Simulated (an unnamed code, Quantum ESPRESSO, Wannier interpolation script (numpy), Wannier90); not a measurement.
# HfBe2 in the unnamed code and in Quantum ESPRESSO with Wannier90, part 2 of 2

The same cell of HfBe2 goes through two programs. Which numbers are robust?

unnamed code, and Quantum ESPRESSO with Wannier90; PBE, plane waves, spinors with spin–orbit coupling; Wannier interpolation.

So far. Step 4 (Interpolation on dense meshes): On the meshes from coarse to fine the spin Hall component z:xy at 300 K reads -127, -114 and -114 (hbar/e) S/cm. The last step changes it by under 1 %. Step 5 (The state with spin–orbit coupling, Quantum ESPRESSO): The run, held to time reversal, converged; its Fermi energy lies at 10.74 eV on this program's zero.

### 9. Berry-phase sums

Level of this step: Wannier interpolation of PBE plane-wave DFT on spinors with spin-orbit coupling, PseudoDojo norm-conserving fully relativistic potentials; rigid bands, intrinsic parts (Wannier interpolation script (numpy)).

The same sums are made on Wannier90's model.

A script takes Wannier90's subspace and gauge as they are, with no iterations of its own, and reads the exact spin matrices. Pairs of states closer than 0.02 eV are damped in the spin and orbital sums (the key broadening serves the optics alone). Meshes are rounded to multiples of the Wannier mesh, and the results are averaged over the point group, which imposes its zeros and equalities. The key l_leaves_out drops the listed p shells from the orbital operator. 

berry.in reads:

```
seed = w
model = wannier90
reduce_mesh = true
fermi_energy = 10.74005
temperature = 300
threads = 4
electrons = 8
meshes = 24 24 24  52 52 52  76 76 76
outer_window = 2.54 46.69
frozen_window = 2.54 13.74
l_leaves_out = 2 5 7  # p shells of the metals
broadening = 0.1
```

Command:

```sh
$ python berry.py berry.in
```

The program printed:

```text
Wannier interpolation of Berry-phase quantities

 bands 70, functions 34, k-points 64 (4 4 4), neighbours 8
 states in the outer window: 62 to 66; frozen: 8 to 16
 subspace: Omega_I = 28.7505 A^2 [...]; least singular value of the projections 6.97e-02; [...]; share on the trial orbitals 0.9687
 total spread 50.1750 A^2
   n      centre (A)                     spread (A^2)
   1    0.0000    0.0000    0.0000     2.3873
   2    0.0000    0.0000    0.0000     2.3873
   3    0.0000    0.0000    0.0000     2.5352
   4    0.0000    0.0000    0.0000     2.5352
   5    0.0000    0.0000    0.0000     2.5358
   6    0.0000    0.0000    0.0000     2.5358
[...]
sums are averaged over 48 operations of the point group (24 with time reversal)
 Fermi level of the model for 8 electrons at 300 K: 10.7603 eV (+20 meV from the typed one)
 model ready after 5 s

 anomalous Hall conductivity at the Fermi level (S/cm)
   mesh            T = 0: yz          zx          xy    |  T: yz          zx          xy       seconds   points summed
   24   24   24          0.0         0.0         0.0  |         0.0         0.0         0.0       9.6     13824
   52   52   52          0.0         0.0         0.0  |         0.0         0.0         0.0       6.6      9408
   76   76   76          0.0         0.0         0.0  |         0.0         0.0         0.0      17.4     25600
 mesh 24 24 24: spin Hall z:xy x:yz y:zx    -132.3    -193.8    -421.9; orbital    1823.7    2001.2    2299.8; Nernst   0.000   0.000   0.000
 mesh 52 52 52: spin Hall z:xy x:yz y:zx    -132.4    -202.4    -384.9; orbital    1831.2    2001.1    2286.1; Nernst   0.000   0.000   0.000
 mesh 76 76 76: spin Hall z:xy x:yz y:zx    -132.6    -201.3    -404.1; orbital    1828.6    2001.1    2289.6; Nernst   0.000   0.000   0.000
 largest part removed by the averaging on the shifted mesh 24 24 24 (noise of model and mesh): ahc 0, shc 12, ohc 2

 at the Fermi level, T = 300 K: states below 8.000, density of states 1.634 /eV a cell
[...]
plasma energies xx yy zz (eV):    4.737    4.737    5.940
[...]
spin Hall conductivity ((hbar/e) S/cm); rows current, columns field
   x         0.0        0.0        0.0
             0.0        0.0     -201.3
             0.0      404.1        0.0
   y         0.0        0.0      201.3
             0.0        0.0        0.0
          -404.1        0.0        0.0
   z         0.0     -132.6        0.0
           132.6        0.0        0.0
             0.0        0.0        0.0
 orbital (atom-centred) Hall conductivity ((hbar/e) S/cm); rows current, columns field
   x         0.0        0.0        0.0
             0.0        0.0     2001.1
             0.0    -2289.6        0.0
   y         0.0        0.0    -2001.1
             0.0        0.0        0.0
          2289.6        0.0        0.0
   z         0.0     1828.6        0.0
         -1828.6        0.0        0.0
             0.0        0.0        0.0
[...]
done after 39 s
```

Wall time 39 s (4 threads of Arm Neoverse V1, shared host); peak memory 0.36 GiB; 2.5 min of CPU time.

Counting electrons on the dense mesh moves the Fermi energy by +20 meV from the typed one; the mesh and smearing of the self-consistent run and the miss of the model all enter. All sums of the script use the moved value.

The model follows the run's bands within 1.5 eV of the Fermi energy to 26 meV r.m.s. and 107 meV at worst, inside the 50 and 400 meV that were set as limits.

On the meshes from coarse to fine the spin Hall component z:xy at 300 K reads -132, -132 and -133 (hbar/e) S/cm. The last step changes it by under 1 %, so at the Fermi energy the sum has settled for this model.

### 10. The two chains compared

Potentials: PAW in the unnamed code, norm-conserving in Quantum ESPRESSO. Cutoffs 420 and 1020.4 eV, self-consistent meshes 6×6×7 and 6×6×7, smearing 0.05 and 0.05 eV.

```tsv
quantity	unnamed code	Quantum ESPRESSO
spin Hall conductivity ((hbar/e) S/cm)	-114	-133
miss along the path near the Fermi energy, r.m.s. (eV)	0.03069	0.0259
```

The runs together, line y:zx. Spin Hall conductivity, y:zx against shift of the Fermi energy, zero at the neutral filling; values in (hbar/e) S/cm:

```tsv
shift of the Fermi energy (eV)	unnamed code	Quantum ESPRESSO
-1.50	192	198
-1.40	270	288
-1.30	375	403
-1.20	465	494
-1.10	512	546
-1.00	595	634
-0.90	714	762
-0.80	795	858
-0.65	696	748
-0.55	307	419
-0.45	20.5	183
-0.35	-225	-157
-0.25	-424	-377
-0.15	-464	-434
-0.05	-439	-426
0.00	-413	-404
0.05	-386	-382
0.15	-333	-328
0.25	-293	-284
0.35	-261	-251
0.45	-231	-226
0.55	-208	-206
0.65	-216	-205
0.80	-231	-224
0.90	-245	-228
1.00	-280	-271
1.10	-342	-333
1.20	-404	-391
1.30	-470	-459
1.40	-547	-538
1.50	-649	-630
```

### 11. Size in conductance quanta

The volume an atom is 13.07 Å³, and its cube root, d = 2.36 Å, serves as a length scale. One conductance quantum over that length gives (e²/h)/d = 3.874×10⁻⁵ S / 2.36×10⁻⁸ cm = 1642 S/cm. The computed -133 (ħ/e) × S/cm is -0.08 of that. For a sample with a resistivity of 50 μΩ cm (σ = 2×10⁴ S/cm, a value assumed for the example) the spin Hall angle, θ = (2e/ħ) σ_s/σ, would be 2 × -133/20000 = -1.3 %; authors who leave out the factor 2 quote half of that.

### 12. Outcome

| Item | Value |
| --- | --- |
| spin Hall conductivity, the unnamed code | -114 (hbar/e) S/cm |
| spin Hall conductivity, Quantum ESPRESSO | -133 (hbar/e) S/cm |

**Reading.** The spin Hall conductivities, -114 and -133, differ by 14 % of the larger. Over the scan the two curves (y:zx) lie furthest apart at a shift of -0.50 eV (125 against 308), which is 21 % of the larger curve's peak. Both models are summed by one script on like meshes, so this tests the states and the Wannier functions, not the sum. The spin operators differ too: projected for the unnamed code, exact for Quantum ESPRESSO. postw90, at 0 K, on coarse meshes and at the typed Fermi energy (-20 meV from the one used above), gives a spin Hall component z:xy of -58.6 on 20×20×20; sums at 0 K on such meshes scatter, so these are rough checks. The orbital Hall values in the logs, 1655 and 1829, use the same shells but different trial orbitals. Only the intrinsic part is computed; wherever there are carriers, scattering adds side-jump and skew parts of either sign. The cell comes from a database of computed structures and need not be a phase that has been made.

[Logs and program files are shortened in this print: banners, set-up blocks, solver, clock and traceback lines can be left out without a mark of their own.]

[Logs are printed without paths, hosts, clocks, repeated set-up lines and the standing remarks that a program may print on its own settings, such as how far it seeks lower states.]

[Hosts, paths, dates, database ids (printed as entryN), source tags and the programs' standing remarks are cut or masked in the printed files.]

[Where a cell is said to come from a database of computed structures, the database is the Materials Project.]

[Lattice constants of own cells that a recipe calls measured were typed without a cited source.]

[This study's Quantum ESPRESSO runs used version 7.5.]
